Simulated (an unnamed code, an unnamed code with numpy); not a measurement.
# LiHF2: doping and the phonons, part 3 of 3

Wanted: phonon shifts of LiHF2 against carrier density. The cell was relaxed beforehand at this level; its volume lies 3.3 % over that of the starting entry.

unnamed code; DFT PBEsol, scalar-relativistic, plane waves, PAW.

So far. Step 9 (Ground state, charge 0 e/cell): At this level the gap is 8.12 eV on the k-mesh of the self-consistent run, which can miss the band edges.

## (16) Phonons, charge 0.6 e/cell

Input file input.yaml:

```yaml
crystal:
  lattice:
    - [2.5773360525, -1.4957517379, -0.2621238824]
    - [2.5773360525, 1.4957517379, -0.2621238824]
    - [-2.9889673734, 0.0, 4.7058806257]
  atoms:
    - { symbol: Li, position: [0.0, 0.0, 0.0] }
    - { symbol: H, position: [0.0, 0.0, 0.5] }
    - { symbol: F, position: [0.1739538756, 0.1739538756, 0.7606391473] }
    - { symbol: F, position: [0.8260461244, 0.8260461244, 0.2393608527] }
total_charge: 0.6
kpoints:
  mp_grid: { grid: [14, 14, 8] }
hamiltonian:
  xc: pbesol
scf:
  occupations: { method: fermi_dirac, width: 0.026 }
  n_extra_bands: 10
output:
  eigenvalues: true
phonons:
  method: dfpt
```

The run is started by

```
$ dft run input.yaml --threads 4 --pin off --max-ram 8192MiB --backend cpu --events-out ev --progress --plain --runs-dir out
```

Numbers of over 12 decimals in the logs are rounded to 6 here.

The log of the run:

```text
[...]
Crystal: 4 atoms, lattice volume = 33.939 Å³
Basis set: ecut = 420 eV, 651 PW (Γ), exchange–correlation on 40×40×80 points (8 copies of the dense FFT grid, shifted against one another)
Bands: 19, of which v1, the nominal top of the filled ones, is band 9 counted from 1 (8 counted from 0)
Symmetry: 4 space group operations
k-points: 429 of 1568 (irreducible under 2 space group operations, time reversal used)
[...]
k-point 1: bands = [... 5 lower, -2.4706, -2.4012, -2.2028, -2.2023, 7.4180, 11.8959, 15.6361, 17.6888, ... 6 higher]
  k-point 2: bands = [... 5 lower, -2.5392, -2.5388, -2.1303, -2.1299, 7.7881, 11.4871, 15.3136, 18.7768, ... 6 higher]
  k-point 428: bands = [... 5 lower, -3.2469, -2.6969, -2.5979, -2.4442, 10.6125, 12.8412, 15.2345, 16.5296, ... 6 higher]
[...]
ASR residual: 1.904e-4 → 0.000e0 eV/Å²; symmetrization residual: 6.083e-7 eV/Å²
  ASR residual per site (eV/Å²): 1.90e-4 9.86e-6 6.13e-5 6.13e-5
[...]
[key lines of the parts left out:]
SCF converged after 11 iterations
Free energy (F): -1822.340113 eV
Fermi energy:    -2.216418 eV
```

The job ended after 61 s (4 threads of Intel Xeon Platinum 8259CL at 2.50GHz (Skylake/Cascade Lake), shared host; peak memory 0.93 GiB).

## (17) The series

This step: DFT PBEsol, scalar-relativistic, plane waves, PAW (unnamed code with numpy post-processing).

At the cell of the ground state; adiabatic phonons, no LO-TO term. Series, by row:

```
cell charge x on a uniform background (positive: holes) (e/cell)  carriers (cm^-3)  pressure change (GPa)  gap between the band sets (eV)  Fermi level - valence top (eV)  largest force component (eV/Å)  highest Γ mode (cm⁻¹)  lowest optical Γ mode (cm⁻¹)  lowest mode off Γ (cm⁻¹)
                                                            -0.6           1.77e22                  4.688                           7.493                           9.962                           1.312                   1690                         141.2                         -
                                                           -0.24           7.07e21                  1.587                           7.788                           9.152                           0.493                   1691                         147.3                         -
                                                           -0.08           2.36e21                  0.586                           7.986                           8.756                          0.1724                   1703                         150.4                         -
                                                               0                 0                  0.001                           8.116                               -                         8.00e-4                   1700                           156                         -
                                                            0.08           2.36e21                  1.477                           8.274                          -0.032                           0.018                   1234                         143.6                         -
                                                            0.24           7.07e21                  4.462                           8.593                         -0.0915                          0.0462                   1075                         149.7                         -
                                                             0.6           1.77e22                  11.14                           9.322                         -0.1607                          0.0887                  891.1                         158.1                         -
```

Table of frequency by cell charge x on a uniform background (positive: holes):

```
cell charge x on a uniform background (positive: holes) (e/cell)  highest Γ mode (cm⁻¹)  lowest optical Γ mode (cm⁻¹)
                                                          -0.600                   1690                           141
                                                          -0.240                   1691                           147
                                                          -0.080                   1703                           150
                                                           0.000                   1700                           156
                                                           0.080                   1234                           144
                                                           0.240                   1075                           150
                                                           0.600                    891                           158
```

## (18) What came out

* cell charge x on a uniform background (positive: holes) (e/cell), first and last: -0.6 and 0.6
* pressure change (GPa), first and last: 4.688 and 11.14
* gap between the band sets (eV), first and last: 7.493 and 9.322
* Fermi level - valence top (eV), first and last: 9.962 and -0.1607
* largest force component (eV/Å), first and last: 1.312 and 0.0887
* highest Γ mode (cm⁻¹), first and last: 1690 and 891.1
* lowest optical Γ mode (cm⁻¹), first and last: 141.2 and 158.1

In words: With electrons at 1.8e22 cm⁻³ the highest zone-centre frequency falls by 0.6 %. With holes at 1.8e22 cm⁻³ the highest zone-centre frequency falls by 47.6 %. The highest zone-centre frequency goes from 1700 to 891 cm⁻¹ at the last point. Frequencies are ranked by size, not followed by pattern, so where modes cross a single mode can soften far more than these figures show. In the members of the series only the zone centre was solved for the phonons. The ions stay at the places of the neutral crystal. The added charge is neutralised by a uniform background, so no dopant atoms are present, and the pressure of such a cell depends on that convention. The relaxation ended in space group R-3m.

[Launcher and loader lines and one remark on files are left out of these logs.]

[Logs are printed without paths, hosts, clocks, repeated set-up lines and the standing remarks that a program may print on its own settings, such as how far it seeks lower states.]

[Hosts, paths, dates, database ids (printed as entryN), source tags and the programs' standing remarks are cut or masked in the printed files.]
